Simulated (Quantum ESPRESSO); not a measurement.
# ZrO2 (Fm-3m): a volume series of phonon spectra, part 2 of 8

Wanted: mode Grüneisen parameters of ZrO2 and a free-energy fit over volumes.

Quantum ESPRESSO 7.5; DFT PBE, scalar-relativistic, plane waves, GBRV ultrasoft pseudopotentials.

So far. Step 2 (A first coarse run): The start is under 6.8 GPa at this level and looks like an insulator or semiconductor on this mesh.

The database entry behind the starting cell differs from later determinations by our own check (about 0.5 % short), so it need not match the best structure at ambient conditions.

### Step 3. Relaxation

The vibrations must be taken about the equilibrium of this functional, not about the starting cell, so the structure is relaxed.

Input file relax.in:

```
&CONTROL
  calculation   = 'vc-relax'
  prefix        = 'x'
  outdir        = './tmp'
  pseudo_dir    = './pseudo'
  tprnfor       = .true.
  tstress       = .true.
  forc_conv_thr = 2.0d-05
  etot_conv_thr = 1.0d-07
  nstep         = 40
/
&SYSTEM
  ibrav       = 0
  nat         = 3
  ntyp        = 2
  ecutwfc     = 45.0
  ecutrho     = 270.0
  occupations = 'fixed'
  nbnd        = 14
/
&ELECTRONS
  conv_thr         = 1.0d-11
  mixing_beta      = 0.7
  electron_maxstep = 100
/
&IONS
/
&CELL
  press_conv_thr = 0.1
/
ATOMIC_SPECIES
 Zr     91.2240  Zr.upf
 O      15.9990  O.upf
CELL_PARAMETERS angstrom
     0.000000000    2.535000000    2.535000000
     2.535000000    0.000000000    2.535000000
     2.535000000    2.535000000    0.000000000
ATOMIC_POSITIONS crystal
 Zr     0.000000000   0.000000000   0.000000000
 O      0.250000000   0.250000000   0.250000000
 O      0.750000000   0.750000000   0.750000000
K_POINTS automatic
 8 8 8 0 0 0
```

Run with:

```sh
$ OMP_NUM_THREADS=1 mpirun -n 8 pw.x -nk 8 -in relax.in > relax.out
```

Log:

```text
[banner, memory and clock lines left out]
Program PWSCF v.7.5

     Message from routine setup:
     using ibrav=0 with symmetry is DISCOURAGED, use correct ibrav instead

     G-vector sticks info

     bravais-lattice index     =            0
     lattice parameter (alat)  =       6.7747  a.u.
     unit-cell volume          =     219.8672 (a.u.)^3
     number of atoms/cell      =            3
     number of atomic types    =            2
     number of electrons       =        24.00
     number of Kohn-Sham states=           14
     kinetic-energy cutoff     =      45.0000  Ry
     charge density cutoff     =     270.0000  Ry
     scf convergence threshold =      1.0E-11
     mixing beta               =       0.7000
     number of iterations used =            8  plain     mixing
     energy convergence thresh.=      1.0E-07
     force convergence thresh. =      2.0E-05
     press convergence thresh. =      1.0E-01
     Exchange-correlation= SLA  PW   PBE  PBE
                           (   1   4   3   4   0   0   0)
     nstep                     =           40

     celldm(1)=   6.774727  celldm(2)=   0.000000  celldm(3)=   0.000000
     celldm(4)=   0.000000  celldm(5)=   0.000000  celldm(6)=   0.000000

     crystal axes: (cart. coord. in units of alat)
               a(1) = (   0.000000   0.707107   0.707107 )
               a(2) = (   0.707107   0.000000   0.707107 )
               a(3) = (   0.707107   0.707107   0.000000 )

     reciprocal axes: (cart. coord. in units 2 pi/alat)
               b(1) = ( -0.707107  0.707107  0.707107 )
               b(2) = (  0.707107 -0.707107  0.707107 )
               b(3) = (  0.707107  0.707107 -0.707107 )

     PseudoPot. # 1 for Zr read from file:
     ./pseudo/Zr.upf
     Pseudo is Ultrasoft + core correction, Zval = 12.0
     Using radial grid of  887 points,  6 beta functions with:
                l(1) =   0
                l(2) =   0
                l(3) =   1
                l(4) =   1
                l(5) =   2
                l(6) =   2
     Q(r) pseudized with  6 coefficients,  rinner =    1.200   1.200   1.200
                                                       1.200   1.200

     PseudoPot. # 2 for O  read from file:
     ./pseudo/O.upf
     Pseudo is Ultrasoft + core correction, Zval =  6.0
     Using radial grid of  737 points,  5 beta functions with:
                l(1) =   0
                l(2) =   0
                l(3) =   1
                l(4) =   1
                l(5) =   2
     Q(r) pseudized with  8 coefficients,  rinner =    0.900   0.900   0.900
                                                       0.900   0.900

     atomic species   valence    mass     pseudopotential
     Zr               12.00    91.22400     Zr( 1.00)
     O                 6.00    15.99900     O ( 1.00)

     48 Sym. Ops., with inversion, found

   Cartesian axes

     site n.     atom                  positions (alat units)
         1        Zr     tau(   1) = (   0.0000000   0.0000000   0.0000000  )
         2        O      tau(   2) = (   0.3535534   0.3535534   0.3535534  )
         3        O      tau(   3) = (   1.0606602   1.0606602   1.0606602  )

     number of k points=    29
                       cart. coord. in units 2pi/alat
        k(    1) = (   0.0000000   0.0000000   0.0000000), wk =   0.0039062
        k(    2) = (   0.0883883   0.0883883  -0.0883883), wk =   0.0312500
        k(    3) = (   0.1767767   0.1767767  -0.1767767), wk =   0.0312500
        k(    4) = (   0.2651650   0.2651650  -0.2651650), wk =   0.0312500
        k(    5) = (  -0.3535534  -0.3535534   0.3535534), wk =   0.0156250
        k(    6) = (   0.1767767   0.0000000   0.0000000), wk =   0.0234375
        k(    7) = (   0.2651650   0.0883883  -0.0883883), wk =   0.0937500
        k(    8) = (   0.3535534   0.1767767  -0.1767767), wk =   0.0937500
        k(    9) = (  -0.2651650  -0.4419417   0.4419417), wk =   0.0937500
        k(   10) = (  -0.1767767  -0.3535534   0.3535534), wk =   0.0937500
        k(   11) = (  -0.0883883  -0.2651650   0.2651650), wk =   0.0937500
        k(   12) = (   0.0000000  -0.1767767   0.1767767), wk =   0.0468750
        k(   13) = (   0.3535534   0.0000000   0.0000000), wk =   0.0234375
        k(   14) = (   0.4419417   0.0883883  -0.0883883), wk =   0.0937500
        k(   15) = (  -0.1767767  -0.5303301   0.5303301), wk =   0.0937500
        k(   16) = (  -0.0883883  -0.4419417   0.4419417), wk =   0.0937500
[...]
Dense  grid:    16457 G-vectors     FFT dimensions: (  36,  36,  36)

     Smooth grid:     8873 G-vectors     FFT dimensions: (  30,  30,  30)

     Check: negative core charge=   -0.000003

     Initial potential from superposition of free atoms

     starting charge      23.9978, renormalised to      24.0000

     negative rho (up, down):  6.137E-02 0.000E+00
     Starting wfcs are   21 randomized atomic wfcs

     per-process dynamical memory:    23.9 Mb

     Self-consistent Calculation

     iteration #  1     ecut=    45.00 Ry     beta= 0.70
     Davidson diagonalization with overlap
     ethr =  1.00E-02,  avg # of iterations =  2.0

     negative rho (up, down):  6.382E-02 0.000E+00

     total energy              =    -163.63279418 Ry
     estimated scf accuracy    <       1.14738057 Ry

     iteration #  2     ecut=    45.00 Ry     beta= 0.70
     Davidson diagonalization with overlap
     ethr =  4.78E-03,  avg # of iterations =  4.2

     negative rho (up, down):  6.399E-02 0.000E+00

     total energy              =    -163.61083689 Ry
     estimated scf accuracy    <       2.76285737 Ry

     iteration #  3     ecut=    45.00 Ry     beta= 0.70
     Davidson diagonalization with overlap
     ethr =  4.78E-03,  avg # of iterations =  2.8

     negative rho (up, down):  6.444E-02 0.000E+00

     total energy              =    -164.19933046 Ry
     estimated scf accuracy    <       0.01975224 Ry

     iteration #  4     ecut=    45.00 Ry     beta= 0.70
     Davidson diagonalization with overlap
     ethr =  8.23E-05,  avg # of iterations =  3.2

     negative rho (up, down):  6.545E-02 0.000E+00

     total energy              =    -164.19747955 Ry
     estimated scf accuracy    <       0.01328263 Ry

     iteration #  5     ecut=    45.00 Ry     beta= 0.70
     Davidson diagonalization with overlap
     ethr =  5.53E-05,  avg # of iterations =  2.5

     negative rho (up, down):  6.580E-02 0.000E+00

     total energy              =    -164.20089480 Ry
     estimated scf accuracy    <       0.00046288 Ry

     iteration #  6     ecut=    45.00 Ry     beta= 0.70
     Davidson diagonalization with overlap
[...]
48 Sym. Ops., with inversion, found

   Cartesian axes

     site n.     atom                  positions (alat units)
         1        Zr     tau(   1) = (  -0.0000000   0.0000000  -0.0000000  )
         2        O      tau(   2) = (   0.3567975   0.3567975   0.3567975  )
         3        O      tau(   3) = (   1.0703926   1.0703926   1.0703926  )

     number of k points=    29
                       cart. coord. in units 2pi/alat
[...]
k(   22) = (   0.3503387   0.1751694   0.0000000), wk =   0.0937500
        k(   23) = (  -0.2627541  -0.4379234   0.6130928), wk =   0.1875000
        k(   24) = (  -0.1751694  -0.3503387   0.5255081), wk =   0.0937500
        k(   25) = (  -0.1751694  -0.5255081   0.7006775), wk =   0.0937500
        k(   26) = (  -0.0875847  -0.4379234   0.6130928), wk =   0.1875000
        k(   27) = (  -0.0000000  -0.3503387   0.5255081), wk =   0.0937500
        k(   28) = (  -0.7006775   0.1751694  -0.0000000), wk =   0.0468750
        k(   29) = (  -0.7006775   0.3503387  -0.0000000), wk =   0.0234375

     Dense  grid:    16865 G-vectors     FFT dimensions: (  36,  36,  36)

     Smooth grid:     9257 G-vectors     FFT dimensions: (  30,  30,  30)

     Check: negative core charge=   -0.000003

     Initial potential from superposition of free atoms

     starting charge      23.9978, renormalised to      24.0000

[...]
Starting wfcs are   21 randomized atomic wfcs

     per-process dynamical memory:    30.2 Mb

     Self-consistent Calculation

[...]
total energy              =    -164.20233822 Ry
[...]
iteration #  9     ecut=    45.00 Ry     beta= 0.70
     Davidson diagonalization with overlap
     ethr =  5.48E-09,  avg # of iterations =  3.4

[...]
total energy              =    -164.20233936 Ry
     estimated scf accuracy    <       0.00000052 Ry

     iteration # 10     ecut=    45.00 Ry     beta= 0.70
     Davidson diagonalization with overlap
     ethr =  2.16E-09,  avg # of iterations =  1.4

[...]
total energy              =    -164.20233936 Ry
     estimated scf accuracy    <       0.00000013 Ry

     iteration # 11     ecut=    45.00 Ry     beta= 0.70
     Davidson diagonalization with overlap
     ethr =  5.21E-10,  avg # of iterations =  2.4

     negative rho (up, down):  6.591E-02 0.000E+00

     total energy              =    -164.20233937 Ry
     estimated scf accuracy    <       0.00000001 Ry

     iteration # 12     ecut=    45.00 Ry     beta= 0.70
     Davidson diagonalization with overlap
     ethr =  4.45E-11,  avg # of iterations =  3.0

     negative rho (up, down):  6.591E-02 0.000E+00

     total energy              =    -164.20233937 Ry
     estimated scf accuracy    <          6.9E-10 Ry

     iteration # 13     ecut=    45.00 Ry     beta= 0.70
     Davidson diagonalization with overlap
     ethr =  2.90E-12,  avg # of iterations =  2.3

     negative rho (up, down):  6.591E-02 0.000E+00

     total energy              =    -164.20233937 Ry
     estimated scf accuracy    <          6.1E-12 Ry

     iteration # 14     ecut=    45.00 Ry     beta= 0.70
     Davidson diagonalization with overlap
     ethr =  1.00E-13,  avg # of iterations =  3.1

     negative rho (up, down):  6.591E-02 0.000E+00

     total energy              =    -164.20233937 Ry
     estimated scf accuracy    <          6.9E-12 Ry

     iteration # 15     ecut=    45.00 Ry     beta= 0.70
     Davidson diagonalization with overlap
     ethr =  1.00E-13,  avg # of iterations =  1.1

     negative rho (up, down):  6.591E-02 0.000E+00

     total energy              =    -164.20233937 Ry
     estimated scf accuracy    <          6.8E-13 Ry

     iteration # 16     ecut=    45.00 Ry     beta= 0.70
     Davidson diagonalization with overlap
     ethr =  1.00E-13,  avg # of iterations =  1.0

     negative rho (up, down):  6.591E-02 0.000E+00

     End of self-consistent calculation

          k = 0.0000 0.0000 0.0000 (  1139 PWs)   bands (ev):

[...]
k = 0.1752 0.1752-0.1752 (  1152 PWs)   bands (ev):

[...]
k = 0.2628 0.2628-0.2628 (  1155 PWs)   bands (ev):

[...]
k = 0.1752 0.0000-0.0000 (  1155 PWs)   bands (ev):

[...]
k = 0.2628 0.0876-0.0876 (  1155 PWs)   bands (ev):

[...]
k = 0.3503 0.1752-0.1752 (  1151 PWs)   bands (ev):

[...]
k = 0.3503 0.0000-0.0000 (  1174 PWs)   bands (ev):

[...]
k = 0.4379 0.0876-0.0876 (  1155 PWs)   bands (ev):

[...]
k =-0.0000-0.3503 0.3503 (  1159 PWs)   bands (ev):

[...]
k = 0.5255 0.0000-0.0000 (  1150 PWs)   bands (ev):

[...]
k =-0.0876-0.6131 0.6131 (  1150 PWs)   bands (ev):

[...]
k = 0.0000-0.5255 0.5255 (  1144 PWs)   bands (ev):

[...]
k =-0.7007-0.0000 0.0000 (  1162 PWs)   bands (ev):

[...]
k = 0.3503 0.1752 0.0000 (  1153 PWs)   bands (ev):

   -36.1404 -14.3982 -14.1254 -14.0532  -5.0240  -4.2510   7.4330   7.8177
[...]
k =-0.2628-0.4379 0.6131 (  1150 PWs)   bands (ev):

   -36.1280 -14.5001 -14.2101 -14.0797  -4.7630  -4.2914   7.4736   8.1363
[...]
k =-0.1752-0.3503 0.5255 (  1154 PWs)   bands (ev):

   -36.1229 -14.5384 -14.2454 -14.0926  -4.7671  -4.1837   7.4817   8.0527
[...]
k =-0.1752-0.5255 0.7007 (  1142 PWs)   bands (ev):

   -36.1230 -14.5480 -14.2031 -14.1230  -4.5373  -4.4213   7.0137   8.0988
     8.5651  10.4842  10.9495  11.0248  16.0986  16.3828

          k =-0.0876-0.4379 0.6131 (  1155 PWs)   bands (ev):

   -36.1179 -14.5126 -14.3206 -14.1329  -4.5481  -4.2921   7.0324   7.9451
     9.0853   9.9452  10.7929  11.5085  16.1657  16.5106

          k =-0.0000-0.3503 0.5255 (  1153 PWs)   bands (ev):

   -36.1200 -14.4463 -14.3745 -14.1119  -4.5137  -4.3696   7.3338   7.8465
     9.1551   9.5554  10.9391  11.2632  16.0354  16.5646

          k =-0.7007 0.1752-0.0000 (  1152 PWs)   bands (ev):

   -36.1158 -14.6035 -14.2349 -14.1549  -4.6478  -4.1547   6.4913   8.3794
     9.0904  10.2443  10.5687  11.9006  16.0068  16.6386

          k =-0.7007 0.3503-0.0000 (  1144 PWs)   bands (ev):

   -36.1157 -14.4243 -14.4243 -14.1567  -4.3943  -4.3943   7.3192   7.3970
     9.6438   9.6438  10.6383  11.7980  16.3751  16.5039

     highest occupied, lowest unoccupied level (ev):    11.9949   15.3172

!    total energy              =    -164.20233937 Ry
     estimated scf accuracy    <          2.6E-15 Ry

     The total energy is the sum of the following terms:
     one-electron contribution =     -24.64469693 Ry
     hartree contribution      =      27.43360305 Ry
     xc contribution           =     -32.56450487 Ry
     ewald contribution        =    -134.42674063 Ry

     convergence has been achieved in  16 iterations

     negative rho (up, down):  6.591E-02 0.000E+00

     Forces acting on atoms (cartesian axes, Ry/au):

     atom    1 type  1   force =     0.00000000   -0.00000000   -0.00000000
     atom    2 type  2   force =     0.00000000   -0.00000000    0.00000000
     atom    3 type  2   force =    -0.00000000   -0.00000000   -0.00000000

     Total force =     0.000000     Total SCF correction =     0.000000

     Computing stress (Cartesian axis) and pressure

     negative rho (up, down):  6.591E-02 0.000E+00
          total   stress  (Ry/bohr**3)                   (kbar)     P=       -0.33
  -0.00000222   0.00000000   0.00000000           -0.33        0.00        0.00
   0.00000000  -0.00000222   0.00000000            0.00       -0.33        0.00
   0.00000000   0.00000000  -0.00000222            0.00        0.00       -0.33

     XML data file, charge density, pseudopotentials, collected wavefunctions
```

It took 9.3 s on 8 MPI ranks of Arm Neoverse V2, shared host.

Step by step:

```
step  energy less that of the first step (eV)  largest force (eV/Å)  volume (Å³)
   1                                   0.0000                0.0000        32.58
   2                                  -0.0176                0.0000        33.73
   3                                  -0.0188                0.0000        33.50
   4                                  -0.0188                0.0000        33.49
   5                                  -0.0188                0.0000        33.49
   6                                  -0.0195                0.0000        33.49
```

```
conventional cell, symmetrised  before  after  change
                         a (Å)   5.070  5.117  +0.9 %
                         b (Å)   5.070  5.117  +0.9 %
                         c (Å)   5.070  5.117  +0.9 %
              volume (Å³/atom)   10.86  11.16  +2.8 %
```

Final coordinates:

```xyz
3
Lattice="0.0000 2.5583 2.5583 2.5583 0.0000 2.5583 2.5583 2.5583 0.0000" Properties=species:S:1:pos:R:3 pbc="T T T"
Zr    0.0000    0.0000    0.0000
O     1.2791    1.2791    1.2791
O     3.8374    3.8374    3.8374
```

This step gave:

```
volume per atom   : 11.16 Å³
pressure          : -0.033 GPa
gap on the k-mesh : 3.322 eV
```

After the last step pw.x solved the final cell once more on a basis chosen for it, which moves the energy without moving the atoms.

(Continued in part 3 of 8.)

[Logs are printed without paths, hosts, clocks, repeated set-up lines and the standing remarks that a program may print on its own settings, such as how far it seeks lower states.]

[Hosts, paths, dates, database ids (printed as entryN), source tags and the programs' standing remarks are cut or masked in the printed files.]

[A step with changed settings may run another functional than the one named; its input shows which.]

[Of the runs on displaced cells, only some may be shown.]
